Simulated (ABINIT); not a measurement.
## Ag3SI (Pm-3m): a self-consistent loop beyond G0W0, cycle by cycle

Wanted: G0W0 and self-consistent gaps of Ag3SI (Pm-3m), with the cost of the cycles.

Main program and level: ABINIT 10.8.3; PBEsol and many-body steps on it, plane waves.

## (1) The structure

The structure is cubic, space group Pm-3m (No. 221). Conventional cell: a = 4.890 Å, b = 4.890 Å, c = 4.890 Å, α = 90.00°, β = 90.00°, γ = 90.00°. Ag has 2 S at 2.45 Å and 4 I at 3.46 Å and 8 Ag at 3.46 Å nearest. S has 6 Ag at 2.45 Å nearest. Nearest to I lie 12 Ag at 3.46 Å. Farther neighbours and most contacts between anions are not listed.

The cell and positions come from the Crystallography Open Database and are kept as given unless a step says otherwise. Spin-orbit coupling is left out unless a step names it.

## (2) Empty states on the mesh, 2×2×2 mesh, 122 bands

This step: ABINIT 10.8.3; DFT, PBEsol, plane waves, norm-conserving pseudopotentials.

The sums over transitions need many empty states on a uniform mesh; this step solves for them.

Contents of run.abi:

```
acell 3*1.0 Angstrom
rprim 
  4.890000000000 0.000000000000 0.000000000000
  0.000000000000 4.890000000000 0.000000000000
  0.000000000000 0.000000000000 4.890000000000
ntypat 3
znucl 47 16 53
natom 5
typat 1 1 1 2 3
xred 
  0.500000000000 0.500000000000 0.000000000000
  0.000000000000 0.500000000000 0.500000000000
  0.500000000000 0.000000000000 0.500000000000
  0.500000000000 0.500000000000 0.500000000000
  0.000000000000 0.000000000000 0.000000000000
pp_dirpath "pseudos"
pseudos "Ag.upf, S.upf, I.upf"
ecut 37
ngkpt 2 2 2
nshiftk 1
shiftk 0 0 0
kptopt 1
chksymbreak 0
iscf -2
irdden 1
istwfk *1
nband 122
nbdbuf 10
tolwfr 1e-09
nstep 60
prtvol 0
indata_prefix "in"
outdata_prefix "out"
tmpdata_prefix "tmp"
```

Launch:

```console
$ OMP_NUM_THREADS=1 mpirun -n 4 abinit run.abi > log
```

Numbers of over 12 decimals in the logs are rounded to 6 here.

Output:

```text
.Version 10.8.3 of ABINIT. v10.8.2 released Aug 2026.

 Symmetries : space group Pm -3 m (#221); Bravais cP (primitive cubic)
[... echo of the input left out ...]
== DATASET  1 ==================================================================
-   mpi_nproc: 4, omp_nthreads: 1 (-1 if OMP is not activated)

--- !DatasetInfo
iteration_state: {dtset: 1, }
dimensions: {natom: 5, nkpt: 4, mband: 122, nsppol: 1, nspinor: 1, nspden: 1, mpw: 8480, }
cutoff_energies: {ecut:  37.0, pawecutdg:  -1.0, }
[...]
1.51850    1.52169    1.52169    1.52169    1.55775    1.55775    1.55775    1.67168
   1.67168    1.67168    1.67940    1.67940    1.67940    1.77004    1.79563    1.79614
   1.82591    1.82621
 prteigrs : prtvol=0 or 1, do not print more k-points.

== END DATASET(S) ==============================================================
================================================================================

 -outvars: echo values of variables after computation  --------
            nband         122
             nkpt           4
          spgroup         221
 [... the other variables as echoed above ...]

 Calculation completed.
```

Wall time 38 s (4 MPI ranks of Arm Neoverse V2, shared host); peak memory 0.41 GiB; 2.5 min of CPU time.

Numbers from this step:

| Property | Result |
| --- | --- |
| gap | 0.6743 eV |
| k of the valence top | 0.5, 0.5, 0 |
| k of the conduction bottom | 0, 0, 0 |
| least direct gap | 0.9045 eV |
| k points computed | 4 |
| lowest point of the top converged band, above the valence top | 37.00 eV |

On this mesh the gap is 0.674 eV.

The density comes from a self-consistent run that is not shown.

## (3) Screening, 2×2×2 mesh, 112 bands, screening to 106.1 eV

The RPA dielectric matrix is built and inverted for each q.

This step: RPA screening on PBEsol, plane waves, norm-conserving pseudopotentials.

run.abi, as its differences from that of step 2:

```diff
@@ -23,10 +23,11 @@
 chksymbreak 0
-iscf -2
-irdden 1
 istwfk *1
-nband 122
-nbdbuf 10
-tolwfr 1e-09
-nstep 60
-prtvol 0
+occopt 1
+irdwfk 1
+optdriver 3
+nband 112
+ecuteps 3.9
+inclvkb 2
+awtr 1
+symchi 1
 indata_prefix "in"
```

Output:

```text
.Version 10.8.3 of ABINIT. v10.8.2 released Aug 2026.

 Symmetries : space group Pm -3 m (#221); Bravais cP (primitive cubic)
[... echo of the input left out ...]
== DATASET  1 ==================================================================
-   mpi_nproc: 4, omp_nthreads: 1 (-1 if OMP is not activated)

--- !DatasetInfo
iteration_state: {dtset: 1, }
dimensions: {natom: 5, nkpt: 4, mband: 112, nsppol: 1, nspinor: 1, nspden: 1, mpw: 8480, }
cutoff_energies: {ecut:  37.0, pawecutdg:  -1.0, }
electrons: {nelect:   7.00000000E+01, charge:   0.00000000E+00, occopt:   1.00000000E+00, tsmear:   1.00000000E-02, }

 SCREENING: Calculation of the susceptibility and dielectric matrices

 Based on a program developped by R.W. Godby, V. Olevano, G. Onida, and L. Reining.
 Incorporated in ABINIT by V. Olevano, G.-M. Rignanese, and M. Torrent.
.Using double precision arithmetic ; gwpc =  8

[... cell and pseudopotentials left out ...]
--------------------------------------------------------------------------------

 ==== K-mesh for the wavefunctions ====
 Number of points in the irreducible wedge :     4
[... list of points left out ...]
 Together with 48 symmetry operations and time-reversal symmetry
 yields     8 points in the full Brillouin Zone.

 ==== Q-mesh for the screening function ====
 Number of points in the irreducible wedge :     4
[... list of points left out ...]
 Together with 48 symmetry operations and time-reversal symmetry
 yields     8 points in the full Brillouin Zone.

 setmesh: FFT mesh size selected  =    36x   36x   36
          total number of points  =        46656

 vcoul_init : cutoff-mode = AUXILIARY_FUNCTION
 q-points for optical limit:   1
     1)      0.000010    0.000020    0.000030

- screening: taking advantage of time-reversal symmetry
- Maximum band index for partially occupied states nbvw = 35
- Remaining bands to be divided among processors   nbcw = 77
- Number of bands treated by each node ~19

 Number of electrons calculated from density =   70.0000; Expected =   70.0000
 average of density, n =  0.088710
 r_s =    1.3910
 omega_plasma =   28.7305 [eV]

 calculating chi0 at frequencies [eV] :
  1    0.000000E+00    0.000000E+00
  2    0.000000E+00    2.873049E+01

--------------------------------------------------------------------------------
  q-point number  1        q = ( 0.000000, 0.000000, 0.000000) [r.l.u.]
--------------------------------------------------------------------------------
[... chi0 elements left out ...]
 For q-point:  0.000010 0.000020 0.000030
  dielectric constant =  22.4929
  dielectric constant without local fields =  24.0680

  Average fulfillment of the sum rule on Im[epsilon] for q-point    1 :     39.21  [%]
[... wings left out ...]
  q-point number  2        q = ( 0.500000, 0.000000, 0.000000) [r.l.u.]
--------------------------------------------------------------------------------
[... chi0 elements left out ...]
  Average fulfillment of the sum rule on Im[epsilon] for q-point    2 :     46.19  [%]

 [... 2 further q-points ...]
```

Elapsed: 29 s, on 4 MPI ranks; peak memory 1.3 GiB; 2 min of CPU time.

Numbers from this step:

| Property | Result |
| --- | --- |
| ε∞ with local fields, on this mesh, along the program's q direction | 22.49 |
| the same without local fields | 24.07 |
| plasma frequency | 28.73 eV |
| plane waves in the screening matrix | 257 |

Local fields lower ε∞ by 7 %. On a Γ-centred mesh this coarse the value itself is usually too large, while a short band sum pulls it down.

## (4) G0W0

The self-energy is evaluated for the states that the input lists, and the levels follow from it, in one-shot runs by the linearised quasiparticle equation.

This step: G0W0 on PBEsol, plane waves, norm-conserving pseudopotentials.

run.abi, as its differences from that of step 3:

```diff
@@ -26,8 +26,17 @@
 irdwfk 1
-optdriver 3
+optdriver 4
 nband 112
+gwcalctyp 0
+ecutsigx 37
+symsigma 1
+nkptgw 2
+kptgw 
+  0.5000000000 0.5000000000 0.0000000000
+  0.0000000000 0.0000000000 0.0000000000
+bdgw 
+  34 37
+  33 38
 ecuteps 3.9
-inclvkb 2
-awtr 1
-symchi 1
+irdscr 1
+ppmodel 1
 indata_prefix "in"
```

Output:

```text
.Version 10.8.3 of ABINIT. v10.8.2 released Aug 2026.

 Symmetries : space group Pm -3 m (#221); Bravais cP (primitive cubic)
[... echo of the input left out ...]
== DATASET  1 ==================================================================
-   mpi_nproc: 4, omp_nthreads: 1 (-1 if OMP is not activated)

--- !DatasetInfo
iteration_state: {dtset: 1, }
dimensions: {natom: 5, nkpt: 4, mband: 112, nsppol: 1, nspinor: 1, nspden: 1, mpw: 8480, }
cutoff_energies: {ecut:  37.0, pawecutdg:  -1.0, }
electrons: {nelect:   7.00000000E+01, charge:   0.00000000E+00, occopt:   1.00000000E+00, tsmear:   1.00000000E-02, }

 SIGMA: Calculation of the GW corrections

 Based on a program developped by R.W. Godby, V. Olevano, G. Onida, and L. Reining.
 Incorporated in ABINIT by V. Olevano, G.-M. Rignanese, and M. Torrent.
.Using double precision arithmetic ; gwpc =  8

[... cell and pseudopotentials left out ...]
--------------------------------------------------------------------------------

 ==== K-mesh for the wavefunctions ====
 Number of points in the irreducible wedge :     4
[... list of points left out ...]
 Together with 48 symmetry operations and time-reversal symmetry
 yields     8 points in the full Brillouin Zone.

 ==== Q-mesh for screening function ====
 Number of points in the irreducible wedge :     4
[... list of points left out ...]
 Together with 48 symmetry operations and time-reversal symmetry
 yields     8 points in the full Brillouin Zone.

 vcoul_init : cutoff-mode = AUXILIARY_FUNCTION
 q-points for optical limit:   1
     1)      0.000010    0.000020    0.000030
 setmesh: FFT mesh size selected  =    54x   54x   54
          total number of points  =       157464

 Number of electrons calculated from density =   70.0000; Expected =   70.0000
 average of density, n =  0.088710
 r_s =    1.3910
 omega_plasma =   28.7305 [eV]

 === KS Band Gaps ===
  >>>> For spin  1
   Minimum direct gap =   0.9045 [eV], located at k-point      :   0.5000  0.5000  0.0000
   Fundamental gap    =   0.6742 [eV], Top of valence bands at :   0.5000  0.5000  0.0000
                                       Bottom of conduction at :   0.0000  0.0000  0.0000
 SIGMA fundamental parameters:
 PLASMON POLE MODEL  1
 number of plane-waves for SigmaX                 8409
 number of plane-waves for SigmaC and W            257
 number of plane-waves for wavefunctions          8409
 number of bands                                   112
 number of independent spin polarizations            1
 number of spinorial components                      1
 number of k-points in IBZ                           4
 number of q-points in IBZ                           4
 number of symmetry operations                      48
 number of k-points in BZ                            8
 number of q-points in BZ                            8
 number of frequencies for dSigma/dE                 9
 frequency step for dSigma/dE [eV]                0.25
 number of omega for Sigma on real axis              0
 max omega for Sigma on real axis  [eV]           0.00
 zcut for avoiding poles [eV]                     0.10

 EPSILON^-1 parameters (SCR file):
 dimension of the eps^-1 matrix on file            257
 dimension of the eps^-1 matrix used               257
 number of plane-waves for wavefunctions          8409
 number of bands                                   112
 number of q-points in IBZ                           4
 number of frequencies                               2
 number of real frequencies                          1
 number of imag frequencies                          1

 matrix elements of self-energy operator (all in [eV])

 Perturbative Calculation

--- !SelfEnergy_ee
iteration_state: {dtset: 1, }
kpoint     : [   0.500,    0.500,    0.000, ]
spin       : 1
KS_gap     :    0.904
QP_gap     :    1.598
Delta_QP_KS:    0.694
data: !SigmaeeData |
     Band     E0 <VxcDFT>   SigX SigC(E0)      Z dSigC/dE  Sig(E)    E-E0       E
       34   5.745 -17.398 -20.387   3.078   0.791  -0.264 -17.327   0.071   5.816
       35   5.745 -17.398 -20.387   3.078   0.791  -0.264 -17.327   0.071   5.816
       36   6.650 -11.398  -6.791  -3.663   0.810  -0.235 -10.634   0.765   7.414
       37   7.605  -9.347  -5.307  -3.489   0.818  -0.222  -8.896   0.451   8.056

--- !SelfEnergy_ee
iteration_state: {dtset: 1, }
kpoint     : [   0.000,    0.000,    0.000, ]
spin       : 1
KS_gap     :    2.364
QP_gap     :    3.281
Delta_QP_KS:    0.917
data: !SigmaeeData |
     Band     E0 <VxcDFT>   SigX SigC(E0)      Z dSigC/dE  Sig(E)    E-E0       E
       33   4.056 -11.567 -14.342   2.592   0.791  -0.264 -11.712  -0.145   3.911
       34   4.056 -11.567 -14.342   2.592   0.791  -0.264 -11.712  -0.145   3.911
       35   4.056 -11.567 -14.342   2.592   0.791  -0.264 -11.712  -0.145   3.911
       36   6.419 -15.054 -11.264  -2.825   0.800  -0.249 -14.281   0.773   7.192
       37   7.703 -12.962  -8.540  -3.437   0.809  -0.236 -12.165   0.797   8.500
       38   7.703 -12.962  -8.540  -3.437   0.809  -0.236 -12.165   0.797   8.500

== END DATASET(S) ==============================================================
================================================================================

 -outvars: echo values of variables after computation  --------
           etotal      0.0000000000E+00
            nband         112
             nkpt           4
          spgroup         221
 [... the other variables as echoed above ...]

 Calculation completed.
```

Wall time 7.9 s (4 MPI ranks); peak memory 1.1 GiB; 31 s of CPU time.

Numbers from this step:

- G0W0 gap on the points computed: 1.376 eV
- starting gap on the mesh: 0.6743 eV
- k of the valence top: 0.5, 0.5, 0
- k of the conduction bottom: 0, 0, 0
- Z at the valence top: 0.791
- Z at the conduction bottom: 0.8
- least direct G0W0 gap on the computed points: 1.598 eV

The gap on the mesh goes from 0.67 eV to 1.38 eV, a correction of +0.70 eV.

## (5) evGW0, cycle 1

This step: evGW0 on PBEsol, plane waves, norm-conserving pseudopotentials.

run.abi, as its differences from that of step 4:

```diff
@@ -28,12 +28,16 @@
 nband 112
-gwcalctyp 0
+gwcalctyp 10
 ecutsigx 37
 symsigma 1
-nkptgw 2
+nkptgw 4
 kptgw 
+  0.0000000000 0.0000000000 0.0000000000
+  0.5000000000 0.0000000000 0.0000000000
   0.5000000000 0.5000000000 0.0000000000
-  0.0000000000 0.0000000000 0.0000000000
+  0.5000000000 0.5000000000 0.5000000000
 bdgw 
-  34 37
-  33 38
+  15 47
+  15 47
+  15 47
+  15 47
 ecuteps 3.9
```

Output:

```text
.Version 10.8.3 of ABINIT. v10.8.2 released Aug 2026.

 Symmetries : space group Pm -3 m (#221); Bravais cP (primitive cubic)
[... echo of the input left out ...]
== DATASET  1 ==================================================================
-   mpi_nproc: 4, omp_nthreads: 1 (-1 if OMP is not activated)

--- !DatasetInfo
iteration_state: {dtset: 1, }
dimensions: {natom: 5, nkpt: 4, mband: 112, nsppol: 1, nspinor: 1, nspden: 1, mpw: 8480, }
cutoff_energies: {ecut:  37.0, pawecutdg:  -1.0, }
electrons: {nelect:   7.00000000E+01, charge:   0.00000000E+00, occopt:   1.00000000E+00, tsmear:   1.00000000E-02, }

 SIGMA: Calculation of the GW corrections

 Based on a program developped by R.W. Godby, V. Olevano, G. Onida, and L. Reining.
 Incorporated in ABINIT by V. Olevano, G.-M. Rignanese, and M. Torrent.
.Using double precision arithmetic ; gwpc =  8

[... cell and pseudopotentials left out ...]
--------------------------------------------------------------------------------

 ==== K-mesh for the wavefunctions ====
 Number of points in the irreducible wedge :     4
[... list of points left out ...]
 Together with 48 symmetry operations and time-reversal symmetry
 yields     8 points in the full Brillouin Zone.

 ==== Q-mesh for screening function ====
 Number of points in the irreducible wedge :     4
[... list of points left out ...]
 Together with 48 symmetry operations and time-reversal symmetry
 yields     8 points in the full Brillouin Zone.

 vcoul_init : cutoff-mode = AUXILIARY_FUNCTION
 q-points for optical limit:   1
     1)      0.000010    0.000020    0.000030
 setmesh: FFT mesh size selected  =    54x   54x   54
          total number of points  =       157464

 Number of electrons calculated from density =   70.0000; Expected =   70.0000
[...]
--- !SelfEnergy_ee
iteration_state: {dtset: 1, }
kpoint     : [   0.500,    0.500,    0.000, ]
spin       : 1
KS_gap     :    0.904
QP_gap     :    1.598
Delta_QP_KS:    0.694
data: !SigmaeeData |
     Band     E_DFT   <VxcDFT>   E(N-1)  <Hhartree>   SigX  SigC[E(N-1)]    Z     dSigC/dE  Sig[E(N)]  DeltaE  E(N)_pert E(N)_diago
[...]
--- !SelfEnergy_ee
iteration_state: {dtset: 1, }
kpoint     : [   0.500,    0.500,    0.500, ]
spin       : 1
KS_gap     :    5.964
QP_gap     :    6.644
Delta_QP_KS:    0.680
data: !SigmaeeData |
     Band     E_DFT   <VxcDFT>   E(N-1)  <Hhartree>   SigX  SigC[E(N-1)]    Z     dSigC/dE  Sig[E(N)]  DeltaE  E(N)_pert E(N)_diago
[...]
46    16.685    -9.107    16.685    25.791    -3.397    -4.850     0.777    -0.286    -8.438     0.668    17.353    17.544
       47    16.685    -9.107    16.685    25.791    -3.397    -4.850     0.777    -0.286    -8.438     0.668    17.353    17.544

 New Fermi energy :        2.429074E-01 Ha ,    6.609848E+00 eV

 === QP Band Gaps ===
  >>>> For spin  1
   Minimum direct gap =   1.7590 [eV], located at k-point      :   0.5000  0.5000  0.0000
   Fundamental gap    =   1.5500 [eV], Top of valence bands at :   0.5000  0.5000  0.0000
                                       Bottom of conduction at :   0.0000  0.0000  0.0000

 writing QP data on file : out_QPS

 Convergence of QP corrections
 >>>>> For spin  1 <<<<<
.  kptgw no:  1; Maximum DeltaE = (  -0.027   0.000) for band index: 23
.  kptgw no:  2; Maximum DeltaE = (  -0.047   0.000) for band index: 30
.  kptgw no:  3; Maximum DeltaE = (  -0.278   0.000) for band index: 29
.  kptgw no:  4; Maximum DeltaE = (  -0.232  -0.000) for band index: 29

== END DATASET(S) ==============================================================
================================================================================

 -outvars: echo values of variables after computation  --------
           etotal      0.0000000000E+00
            nband         112
             nkpt           4
          spgroup         221
 [... the other variables as echoed above ...]

 Calculation completed.
```

The job ended after 70 s (4 MPI ranks; peak memory 2.5 GiB).

This step gave:

- quasiparticle gap on the mesh: 1.550 eV
- gap of the density functional on the mesh: 0.6743 eV
- k of the valence top: 0.5, 0.5, 0
- k of the conduction bottom: 0, 0, 0
- Z at the valence top: 0.791
- Z at the conduction bottom: 0.8
- least direct quasiparticle gap on the computed points: 1.759 eV

Against G0W0 in ABINIT (2×2×2 mesh, 112 bands, screening to 106.1 eV, Godby-Needs plasmon pole), the gap moves by +0.174 eV. This first cycle still uses the starting levels; it takes the full correction, at all points of the mesh, and its linearised value is 1.376 eV.

## (6) evGW0, cycle 2

The corrected levels of the last cycle go back in.

run.abi, as its differences from that of step 5:

```diff
@@ -45,2 +45,3 @@
 ppmodel 1
+irdqps 1
 indata_prefix "in"
```

Output:

```text
.Version 10.8.3 of ABINIT. v10.8.2 released Aug 2026.

 Symmetries : space group Pm -3 m (#221); Bravais cP (primitive cubic)
[... echo of the input left out ...]
== DATASET  1 ==================================================================
-   mpi_nproc: 4, omp_nthreads: 1 (-1 if OMP is not activated)

--- !DatasetInfo
iteration_state: {dtset: 1, }
dimensions: {natom: 5, nkpt: 4, mband: 112, nsppol: 1, nspinor: 1, nspden: 1, mpw: 8480, }
cutoff_energies: {ecut:  37.0, pawecutdg:  -1.0, }
[...]
.  kptgw no:  2; Maximum DeltaE = (  -0.055   0.000) for band index: 10
.  kptgw no:  3; Maximum DeltaE = (   0.007   0.000) for band index: 31
.  kptgw no:  4; Maximum DeltaE = (   0.044  -0.000) for band index: 29

== END DATASET(S) ==============================================================
================================================================================

 -outvars: echo values of variables after computation  --------
           etotal      0.0000000000E+00
            nband         112
             nkpt           4
          spgroup         221
 [... the other variables as echoed above ...]

 Calculation completed.
```

Wall time 68 s (4 MPI ranks); peak memory 2.5 GiB; 4.5 min of CPU time.

This step gave:

- quasiparticle gap on the mesh: 1.468 eV
- gap of the density functional on the mesh: 0.6743 eV
- k of the valence top: 0.5, 0.5, 0
- k of the conduction bottom: 0, 0, 0
- least direct quasiparticle gap on the computed points: 1.694 eV

Against the cycle before, the gap moves by −0.082 eV.

[end of part 1 of 3]

[Paths, hosts, dates, memory and timing lines, banners, echoed tables and standing remarks are left out of the program output.]

[Logs are printed without paths, hosts, clocks, repeated set-up lines and the standing remarks that a program may print on its own settings, such as how far it seeks lower states.]

[Runs of the session that timed out or met a known fault of the program may be left out.]

[Hosts, paths, dates, database ids (printed as entryN), source tags and the programs' standing remarks are cut or masked in the printed files.]

[G0W0 gaps are taken among the corrected bands and points alone; a level outside them can change the order at an edge.]

[Where the unnamed code stands beside ABINIT at settings called matched, ABINIT's density can come from a denser mesh and the files from another edition; pairs whose starting gaps differed by over 0.03 eV were left out, so agreement reads better than it is.]
